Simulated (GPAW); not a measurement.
## KBr (Pm-3m): G0W0 with GPAW, start to end

Aim: the G0W0 gap of KBr (Pm-3m) on LDA, step by step.

Method: LDA and many-body steps on it, plane waves, in GPAW 26.7.0.

Report form: the programs' logs are mostly left out.

## (1) The structure

The structure is cubic, space group Pm-3m (No. 221). The conventional cell has a = 4.043 Å, b = 4.043 Å, c = 4.043 Å, α = 90.00°, β = 90.00°, γ = 90.00°. Nearest to K lie 8 Br at 3.50 Å. Nearest to Br lie 8 K at 3.50 Å. Farther neighbours and most contacts between anions are not listed.

The cell and positions are those that the Materials Project relaxed with its own functionals (PBE, PBE+U or r2SCAN), kept fixed. This is not the form that KBr usually takes at ambient conditions.

## (2) Ground state

This step: GPAW 26.7.0; DFT, LDA, plane waves, PAW.

The ground-state density comes first.

run.py

```python
import json
import numpy as np
from gpaw.mpi import world
from ase import Atoms
from gpaw import GPAW, PW, FermiDirac

atoms = Atoms(['K', 'Br'],
    cell=[[4.0434990000, 0.0000000000, 0.0000000000],
      [0.0000000000, 4.0434990000, 0.0000000000],
      [0.0000000000, 0.0000000000, 4.0434990000]],
    scaled_positions=[[0.0000000000, 0.0000000000, 0.0000000000],
      [0.5000000000, 0.5000000000, 0.5000000000]],
    pbc=(True, True, True))
calc = GPAW(mode=PW(450),
    xc='LDA',
    kpts={'size': (6, 6, 6), 'gamma': True},
    occupations=FermiDirac(0.001),
    nbands=-7,
    convergence={'density': 1e-6, 'bands': -3},
    maxiter=100,
    txt='gs.txt')
atoms.calc = calc
res = {'energy': atoms.get_potential_energy()}
kpts = calc.get_ibz_k_points()
res['kpts'] = kpts
res['eigenvalues'] = [calc.get_eigenvalues(kpt=k) for k in range(len(kpts))]
res['n_electrons'] = calc.get_number_of_electrons()
calc.write('gs.gpw')

if world.rank == 0:
    with open('result.json', 'w') as f:
        json.dump(res, f, default=lambda x: x.tolist())
```

The run is started by

```
mpirun -n 4 gpaw python run.py
```

It took 3.6 s on 4 MPI ranks of Arm Neoverse V2, shared host; peak memory 0.56 GiB.

This step gave:

```
total energy               : -6.865 eV
gap                        : 3.479 eV
k of the valence top       : 0.5, 0.5, 0
k of the conduction bottom : 0, 0, 0
least direct gap           : 3.748 eV
```

The gap is indirect, with the least direct gap 0.27 eV higher.

## (3) Empty states on the mesh, 4×4×4 mesh, 434 bands

The sums over transitions need many empty states on a uniform mesh; this step solves for them.

run.py

```python
import json
import numpy as np
from gpaw.mpi import world
from gpaw import GPAW

calc = GPAW('gs.gpw').fixed_density(kpts={'size': (4, 4, 4), 'gamma': True},
    parallel={'domain': 1, 'band': 1},
    txt='nscf.txt')
calc.diagonalize_full_hamiltonian(nbands=434)
calc.write('full.gpw', mode='all')
res = {}
kpts = calc.get_ibz_k_points()
res['kpts'] = kpts
res['eigenvalues'] = [calc.get_eigenvalues(kpt=k) for k in range(len(kpts))]
res['n_electrons'] = calc.get_number_of_electrons()

if world.rank == 0:
    with open('result.json', 'w') as f:
        json.dump(res, f, default=lambda x: x.tolist())
```

The run is started by

```
mpirun -n 4 gpaw python run.py
```

Wall time 12 s (4 MPI ranks); peak memory 1.3 GiB; 46 s of CPU time.

Numbers from this step:

- gap: 3.479 eV
- k of the valence top: 0.5, 0.5, 0
- k of the conduction bottom: 0, 0, 0
- least direct gap: 3.748 eV
- k points computed: 10
- lowest point of the top converged band, above the valence top: 189.5880 eV

On this mesh the gap is 3.479 eV.

## (4) Screening and self-energy, 4×4×4 mesh, 197 bands, screening to 120 eV

Now the one-shot GW correction: screening in the RPA, then the self-energy of the levels asked for.

This step: G0W0 on LDA, plane waves, PAW.

run.py

```python
import json
import numpy as np
from gpaw.mpi import world
from gpaw.response.g0w0 import G0W0

gw = G0W0('full.gpw',
    filename='gw',
    kpts=[0, 7],
    bands=(6, 10),
    ecut=120,
    nbands=197,
    integrate_gamma='WS',
    ppa=True)
gw.calculate()
res = {mode: {k: v for k, v in r.items() if k != 'sigma_eskwn'}
       for mode, r in gw.all_results.items()}

if world.rank == 0:
    with open('result.json', 'w') as f:
        json.dump(res, f, default=lambda x: x.tolist())
```

The run is started by

```
mpirun -n 4 gpaw python run.py
```

Run time: 39 s. Hardware: 4 MPI ranks; peak memory 1.2 GiB; 2.6 min of CPU time.

Numbers from this step:

```yaml
g0w0_gap_on_the_points_computed: 5.975 eV
least_direct_g0w0_gap_on_the_computed_points: 6.282 eV
z_at_the_valence_top: 0.8140
z_at_the_conduction_bottom: 0.8602
starting_gap_on_the_mesh: 3.479 eV
k_of_the_valence_top: 0.5, 0.5, 0
k_of_the_conduction_bottom: 0, 0, 0
```

The gap on the mesh goes from 3.48 eV to 5.98 eV, a correction of +2.50 eV.

Limits: finite bands, cutoff and mesh; no spin-orbit coupling; coarse k mesh. v1 is the top filled band, c1 the lowest empty one. The levels before and after the correction (eV, zero at the valence-band top of each column):

```
           conduction bottom  valence top
Kohn-Sham               3.48         0.00
     G0W0               5.98         0.00
```

```
                    level  energy (eV)
Kohn-Sham         Γ v2-v1       -0.269
Kohn-Sham            Γ c1        3.479
Kohn-Sham            Γ c2        5.591
Kohn-Sham  (0.5 0.5 0) v2       -1.422
Kohn-Sham  (0.5 0.5 0) v1        0.000
Kohn-Sham  (0.5 0.5 0) c1        4.914
Kohn-Sham  (0.5 0.5 0) c2        6.237
     G0W0         Γ v2-v1       -0.306
     G0W0            Γ c1        5.975
     G0W0            Γ c2        8.468
     G0W0  (0.5 0.5 0) v2       -1.627
     G0W0  (0.5 0.5 0) v1        0.000
     G0W0  (0.5 0.5 0) c1        7.551
     G0W0  (0.5 0.5 0) c2        9.265
```

## (5) Where the time went

Times are wall times on 4 MPI ranks of Arm Neoverse V2, shared host, good to a factor of about two.

```
                     step   time  share  memory (GiB)
             ground state  3.6 s    7 %          0.56
 empty states on the mesh   12 s   21 %           1.3
screening and self-energy   39 s   72 %           1.2
```

## (6) What came out

```json
{
  "LDA gap": "3.48 eV, indirect",
  "G0W0 gap on the mesh": "5.98 eV",
  "GW settings": "4×4×4 mesh, 197 bands, screening to 120 eV, Godby-Needs plasmon pole",
  "known limits": "not at the basis limit; no spin-orbit coupling; coarse k mesh"
}
```

What this shows: G0W0 moves the gap on the mesh from 3.48 eV to 5.98 eV (+2.50 eV), with Z of 0.81 and 0.86 at the edges. Only 2 of the mesh's irreducible points were corrected, so a valley elsewhere could overtake. The dearest step here is «screening and self-energy». Bands and cutoff are finite, so the gap is not at the basis limit. The miss can reach some tenths of an eV and take either sign; the mesh is an error of its own. These stock PAW sets were not made for GW; the filled d or f shell of Br lies in the frozen core, which bears on start and correction. In the G0W0 run levels were corrected at 2 k points alone, so a gap called «on the mesh» is the least over those, and an edge elsewhere would be missed. The 4×4×4 mesh is coarse for this cell, which bears on the long-range parts of exchange and screening. The many-body steps are scalar-relativistic: spin-orbit coupling is not in them.

[Paths, hosts, dates, memory and timing lines, banners, echoed tables and standing remarks are left out of the program output.]

[Logs are printed without paths, hosts, clocks, repeated set-up lines and the standing remarks that a program may print on its own settings, such as how far it seeks lower states.]

[Runs of the session that timed out or met a known fault of the program may be left out.]

[Hosts, paths, dates, database ids (printed as entryN), source tags and the programs' standing remarks are cut or masked in the printed files.]
